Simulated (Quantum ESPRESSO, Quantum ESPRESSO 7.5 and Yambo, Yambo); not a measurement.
# MoSeS (2H monolayer (Janus)): G0W0 with Yambo, start to end

Aim: the G0W0 gap of MoSeS (2H monolayer (Janus)) on PBE, step by step.

Method: PBE and many-body steps on it, plane waves, in Quantum ESPRESSO 7.5 and Yambo 5.3.0.

**The experiments to reproduce.**

- Gap 1.755 eV: optical gap, A-exciton transition energy from PL; photoluminescence; 77 K; monolayer (exfoliated MoSe2 monolayer thermally sulfurized at 800 C) on SiO2/Si (“Lifetime of Excitons in Janus Monolayer MoSSe Prepared from Exfoliated MoSe2”, 2021, arxiv:2112.11211).

Most raw output is cut from this account.

## Step 1: The structure

The cell holds 3 atoms: 1 Mo, 1 S and 1 Se. Its edges and angles: a = 3.572 Å, b = 3.572 Å, c = 16.000 Å, α = 90.0°, β = 90.0°, γ = 120.0°. It derives from  ([{'formula': 'MoS2', 'spacegroup': 194, 'source': 'prototype of the bulk crystal'}, {'formula': 'MoSe2', 'spacegroup': 194, 'source': 'prototype of the bulk crystal'}]). Vacuum lies along c.

The start is a generated structure, not a measured one.

## Step 2: Relaxation

This step: Quantum ESPRESSO 7.5; DFT, PBE, plane waves, norm-conserving pseudopotentials.

Gaps follow bond lengths, so the structure is brought to rest first.

Input file pw.in:

```
&control
  calculation = 'vc-relax'
  prefix = 'x'
  outdir = 'o'
  pseudo_dir = 'pseudo'
  forc_conv_thr = 4e-4
  nstep = 60
/
&system
  ibrav = 0
  nat = 3
  ntyp = 3
  ecutwfc = 98.89999999999999
  nbnd = 23
  force_symmorphic = .true.
  occupations = 'smearing'
  smearing = 'fd'
  degauss = 0.002
/
&electrons
  conv_thr = 1e-9
  electron_maxstep = 80
  mixing_beta = 0.5
/
&ions
/
&cell
  press_conv_thr = 0.3
  cell_dofree = '2Dxy'
/
ATOMIC_SPECIES
  Mo 95.95 Mo.upf
  S 32.06 S.upf
  Se 78.971 Se.upf
CELL_PARAMETERS angstrom
  3.5719365950 -0.0000000000 0.0000000000
  -1.7859682975 3.0933878320 0.0000000000
  0.0000000000 0.0000000000 16.0000000000
ATOMIC_POSITIONS crystal
  Mo 0.3333333333 0.6666666667 0.5000000000
  S 0.6666666667 0.3333333333 0.6089862544
  Se 0.6666666667 0.3333333333 0.3910137456
K_POINTS automatic
  9 9 1 0 0 0
```

Command:

```
$ OMP_NUM_THREADS=1 mpirun -n 8 pw.x -nk 8 -in pw.in > pw.out
```

Run time: 3.2 min. Hardware: 8 MPI ranks of Arm Neoverse V2, shared host; peak memory 1.4 GiB; 26 min of CPU time.

The steps of the relaxation:

| step | energy less that of the first step (eV) | largest force (eV/Å) | volume (Å³) |
| --- | --- | --- | --- |
| 1 | 0.0000 | 3.1555 | 176.79 |
| 2 | -0.4965 | 2.4412 | 172.14 |
| 3 | -0.9426 | 1.3248 | 166.36 |
| 4 | -1.2464 | 0.9713 | 156.46 |
| 5 | -1.2815 | 0.6771 | 154.93 |
| 6 | -1.3083 | 0.5098 | 153.25 |
| 7 | -1.3390 | 0.4607 | 150.76 |
| 8 | -1.3615 | 0.2697 | 147.06 |
| 9 | -1.3633 | 0.1359 | 146.53 |
| 10 | -1.3637 | 0.0212 | 146.49 |
| 11 | -1.3637 | 0.0017 | 146.55 |
| 12 | -1.3632 | 0.0016 | 146.55 |

| cell as run | before | after | change |
| --- | --- | --- | --- |
| a (Å) | 3.572 | 3.252 | -9.0 % |
| b (Å) | 3.572 | 3.252 | -9.0 % |

The atoms that moved most (Å, along periodic axes as changes of fractional coordinates times the final cell, across vacuum about the mean position):

| atom | dx | dy | dz | length |
| --- | --- | --- | --- | --- |
| S2 | 0.000 | 0.000 | -0.157 | 0.157 |
| Se3 | 0.000 | 0.000 | 0.098 | 0.098 |
| Mo1 | 0.000 | 0.000 | 0.059 | 0.059 |

Final coordinates:

```
Mo S Se
1.0
     3.25209    0.00000    0.00000
    -1.62605    2.81640    0.00000
     0.00000    0.00000   16.00000
Mo S Se
1 1 1
Cartesian
  0.0000 1.8776 8.0591
  1.6260 0.9388 9.5870
  1.6260 0.9388 6.3539
```

## Step 3: Ground state

The ground-state density comes first.

Input file pw.in:

```
&control
  calculation = 'scf'
  prefix = 'x'
  outdir = 'o'
  pseudo_dir = 'pseudo'
  tprnfor = .true.
  tstress = .true.
/
&system
  ibrav = 0
  nat = 3
  ntyp = 3
  ecutwfc = 104.0
  nbnd = 27
  force_symmorphic = .true.
/
&electrons
  conv_thr = 1e-10
  electron_maxstep = 80
  mixing_beta = 0.5
/
ATOMIC_SPECIES
  Mo 95.95 Mo.upf
  S 32.06 S.upf
  Se 78.971 Se.upf
CELL_PARAMETERS angstrom
  3.2520935078 0.0000000001 0.0000000000
  -1.6260467539 2.8163955932 0.0000000000
  0.0000000000 0.0000000000 16.0000000000
ATOMIC_POSITIONS crystal
  Mo 0.3333333333 0.6666666667 0.5036921170
  S 0.6666666667 0.3333333333 0.5991880264
  Se 0.6666666667 0.3333333333 0.3971198566
K_POINTS automatic
  12 12 1 0 0 0
```

It took 27 s on 8 MPI ranks; peak memory 1.3 GiB.

Numbers from this step:

```yaml
total_energy: -11419.6235 eV
gap: 1.560 eV
k_of_the_valence_top: 0, 0, 0
k_of_the_conduction_bottom: 0.3333, 0.3333, 0
least_direct_gap: 1.566 eV
pressure: 0.01400 GPa
```

The gap is indirect, with the least direct gap 0.006 eV higher.

With these pseudopotential files and this cutoff the stress is not reliable, so the pressure is no result.

## Step 4: Bands along the symmetry lines

Levels along a band path, at the cheap level, show where the edges lie and whether the meshes to come will hold them.

Input file pw.in:

```
&control
  calculation = 'bands'
  prefix = 'x'
  outdir = 'o'
  pseudo_dir = 'pseudo'
/
&system
  ibrav = 0
  nat = 3
  ntyp = 3
  ecutwfc = 104.0
  nbnd = 28
  force_symmorphic = .true.
/
&electrons
  conv_thr = 1e-9
  electron_maxstep = 80
  diago_full_acc = .true.
  diago_thr_init = 5e-6
/
ATOMIC_SPECIES
  Mo 95.95 Mo.upf
  S 32.06 S.upf
  Se 78.971 Se.upf
CELL_PARAMETERS angstrom
  3.2520935078 0.0000000001 0.0000000000
  -1.6260467539 2.8163955932 0.0000000000
  0.0000000000 0.0000000000 16.0000000000
ATOMIC_POSITIONS crystal
  Mo 0.3333333333 0.6666666667 0.5036921170
  S 0.6666666667 0.3333333333 0.5991880264
  Se 0.6666666667 0.3333333333 0.3971198566
K_POINTS crystal
  25
  0.00000000 0.00000000 0.00000000 1
  0.06250000 0.00000000 0.00000000 1
  0.12500000 0.00000000 0.00000000 1
  0.18750000 0.00000000 0.00000000 1
  0.25000000 0.00000000 0.00000000 1
  0.31250000 0.00000000 0.00000000 1
  0.37500000 0.00000000 0.00000000 1
  0.43750000 0.00000000 0.00000000 1
  0.50000000 0.00000000 0.00000000 1
  0.47916667 0.04166667 0.00000000 1
  0.45833333 0.08333333 0.00000000 1
  0.43750000 0.12500000 0.00000000 1
  0.41666666 0.16666666 0.00000000 1
  0.39583333 0.20833333 0.00000000 1
  0.37500000 0.25000000 0.00000000 1
  0.35416666 0.29166666 0.00000000 1
  0.33333333 0.33333333 0.00000000 1
  0.29166666 0.29166666 0.00000000 1
  0.25000000 0.25000000 0.00000000 1
  0.20833333 0.20833333 0.00000000 1
  0.16666666 0.16666666 0.00000000 1
  0.12500000 0.12500000 0.00000000 1
  0.08333333 0.08333333 0.00000000 1
  0.04166667 0.04166667 0.00000000 1
  0.00000000 0.00000000 0.00000000 1
```

The job ended after 8.7 s (8 MPI ranks; peak memory 1.1 GiB).

This step gave:

* gap: 1.560 eV
* k of the valence top: 0, 0, 0
* k of the conduction bottom: 0.3333, 0.3333, 0
* least direct gap: 1.566 eV

The gap is 1.560 eV, as in the run before at this level.

The electronic bands at the labelled points (eV, zero at the top of the highest filled band):

| point | band 19 | band 20 | band 21 | band 22 | band 23 | band 24 | band 25 | band 26 |
| --- | --- | --- | --- | --- | --- | --- | --- | --- |
| Γ | -1.88 | -1.19 | -1.19 | 0.00 | 2.80 | 2.80 | 3.13 | 3.13 |
| halfway | -2.38 | -1.44 | -1.40 | -0.64 | 1.93 | 2.33 | 2.81 | 3.72 |
| M | -2.95 | -1.86 | -0.76 | -0.61 | 2.07 | 2.49 | 3.68 | 4.16 |
| halfway | -3.03 | -2.28 | -1.86 | -0.24 | 1.96 | 2.78 | 3.32 | 4.14 |
| K | -3.45 | -2.87 | -2.09 | -0.01 | 1.56 | 2.84 | 3.30 | 4.59 |
| halfway | -3.01 | -1.78 | -1.15 | -0.59 | 1.73 | 2.30 | 2.61 | 4.00 |
| Γ | -1.88 | -1.19 | -1.19 | 0.00 | 2.80 | 2.80 | 3.13 | 3.13 |

## Step 5: Empty states on the mesh, 6×6×1 mesh, 76 bands

The sums over transitions need many empty states on a uniform mesh; this step solves for them.

Input file pw.in:

```
&control
  calculation = 'nscf'
  prefix = 'x'
  outdir = 'o'
  pseudo_dir = 'pseudo'
/
&system
  ibrav = 0
  nat = 3
  ntyp = 3
  ecutwfc = 104.0
  nbnd = 76
  force_symmorphic = .true.
/
&electrons
  conv_thr = 1e-9
  electron_maxstep = 80
  diago_full_acc = .true.
  diago_thr_init = 5e-6
/
ATOMIC_SPECIES
  Mo 95.95 Mo.upf
  S 32.06 S.upf
  Se 78.971 Se.upf
CELL_PARAMETERS angstrom
  3.2520935078 0.0000000001 0.0000000000
  -1.6260467539 2.8163955932 0.0000000000
  0.0000000000 0.0000000000 16.0000000000
ATOMIC_POSITIONS crystal
  Mo 0.3333333333 0.6666666667 0.5036921170
  S 0.6666666667 0.3333333333 0.5991880264
  Se 0.6666666667 0.3333333333 0.3971198566
K_POINTS automatic
  6 6 1 0 0 0
```

Command:

```
$ OMP_NUM_THREADS=1 mpirun -n 8 pw.x -nk 4 -in pw.in > pw.out
```

The job ended after 12 s (8 MPI ranks; peak memory 0.96 GiB; 92 s of CPU time).

Numbers from this step:

```
gap                                                           : 1.560 eV
k of the valence top                                          : 0, 0, 0
k of the conduction bottom                                    : 0.3333, 0.3333, 0
least direct gap                                              : 1.566 eV
k points computed                                             : 7
lowest point of the top converged band, above the valence top : 26.85 eV
```

On this mesh the gap is 1.560 eV.

## Step 6: Conversion and set-up

This step: Yambo 5.3.0; conversion and set-up on PBE, plane waves, norm-conserving pseudopotentials.

The states are converted to the many-body program's format and the q mesh is built.

Command:

```
$ (cd o/x.save; p2y > p2y.log; mv SAVE ../..); yambo > setup.log
```

Hardware: 1 MPI rank.

## Step 7: Screening and self-energy, 6×6×1 mesh, 76 bands, screening to 95.2 eV

Now the one-shot GW correction: screening in the RPA, then the self-energy of the levels asked for.

This step: G0W0 on PBE, plane waves, norm-conserving pseudopotentials.

Input file gw1.in:

```
HF_and_locXC
gw0
dyson
ppa
em1d
rim_cut
rim_w
RandQpts= 3000000
RandGvec= 100 RL
CUTGeo= "slab z"
RandGvecW= 9 RL
EXXRLvcs= 104 Ry
VXCRLvcs= 416 Ry
Chimod= "HARTREE"
% BndsRnXp
 1 | 76 |
%
NGsBlkXp= 7 Ry
% LongDrXp
 1 | 1 | 0 |
%
% GbndRnge
 1 | 76 |
%
DysSolver= "n"
ExtendOut
PPAPntXp= 27.21138 eV
% QPkrange
 1 | 1 | 21 | 24 |
 7 | 7 | 21 | 24 |
%
```

Command:

```
$ OMP_NUM_THREADS=2 mpirun -n 4 yambo -F gw1.in -J gw1 -C gw1 > gw1.log
```

Numbers from this step:

```
G0W0 gap on the points computed              : 2.424 eV
starting gap on the mesh                     : 1.560 eV
k of the valence top                         : 0.3333, 0.3333, 0
k of the conduction bottom                   : 0.3333, 0.3333, 0
least direct G0W0 gap on the computed points : 2.424 eV
Z at the valence top                         : 0.7372
Z at the conduction bottom                   : 0.7317
```

The gap on the mesh goes from 1.56 eV to 2.42 eV, a correction of +0.86 eV.

Limits: finite bands, cutoff and mesh; no spin-orbit coupling. v1 is the top filled band, c1 the lowest empty one. The levels before and after the correction (eV, zero at the valence-band top of each column):

|  | conduction bottom | valence top |
| --- | --- | --- |
| Kohn-Sham | 1.56 | 0.00 |
| G0W0 | 2.42 | 0.00 |

|  | level | energy (eV) |
| --- | --- | --- |
| Kohn-Sham | (0.333 0.333 0) v2 | -2.089 |
| Kohn-Sham | (0.333 0.333 0) v1 | -0.006 |
| Kohn-Sham | (0.333 0.333 0) c1 | 1.560 |
| Kohn-Sham | (0.333 0.333 0) c2 | 2.838 |
| G0W0 | (0.333 0.333 0) v2 | -2.580 |
| G0W0 | (0.333 0.333 0) v1 | 0.000 |
| G0W0 | (0.333 0.333 0) c1 | 2.424 |
| G0W0 | (0.333 0.333 0) c2 | 3.613 |

## Step 8: Where the time went

Times are wall times on the hardware named with each run, good to a factor of about two.

| step | time | memory (GiB) |
| --- | --- | --- |
| relaxation | 3.2 min | 1.4 |
| ground state | 27 s | 1.3 |
| bands along the symmetry lines | 8.7 s | 1.1 |
| empty states on the mesh | 12 s | 0.96 |

## Step 9: Results

| Property | Result |
| --- | --- |
| PBE gap | 1.56 eV, indirect (only 6 meV under the direct gap) |
| G0W0 gap on the mesh | 2.42 eV |
| GW settings | 6×6×1 mesh, 76 bands, screening to 95.2 eV, Godby-Needs plasmon pole |
| known limits | not at the basis limit; no spin-orbit coupling |

In words: G0W0 moves the gap on the mesh from 1.56 eV to 2.42 eV (+0.86 eV), with Z of 0.74 and 0.73 at the edges. Only 2 of the mesh's irreducible points were corrected, so a valley elsewhere could overtake. The dearest step here is «relaxation». Against experiment, by G0W0@PBE: the direct gap of 2.42 eV lies +0.67 eV from the measured 1.755 eV (exciton, 77 K, on SiO2/Si, 2021). An exciton line or allowed optical edge lies below the quasiparticle gap by the binding energy; a forbidden edge can push the onset above it. The computed sheet is free-standing; a substrate or cover screens it further and lowers both gap and binding, while the exciton line moves little. The calculation has static nuclei and no excitons; a measured gap holds zero-point and thermal motion, which mostly lowers it. Bands and cutoff are finite, so the gap is not at the basis limit. The miss can reach some tenths of an eV and take either sign; the mesh is an error of its own. In the G0W0 run levels were corrected at 2 k points alone, so a gap called «on the mesh» is the least over those, and an edge elsewhere would be missed. The many-body steps are scalar-relativistic: spin-orbit coupling is not in them.

[Paths, hosts, dates, memory and timing lines, banners, echoed tables and standing remarks are left out of the program output.]

[Logs are printed without paths, hosts, clocks, repeated set-up lines and the standing remarks that a program may print on its own settings, such as how far it seeks lower states.]

[Runs of the session that timed out or met a known fault of the program may be left out.]

[Hosts, paths, dates, database ids (printed as entryN), source tags and the programs' standing remarks are cut or masked in the printed files.]
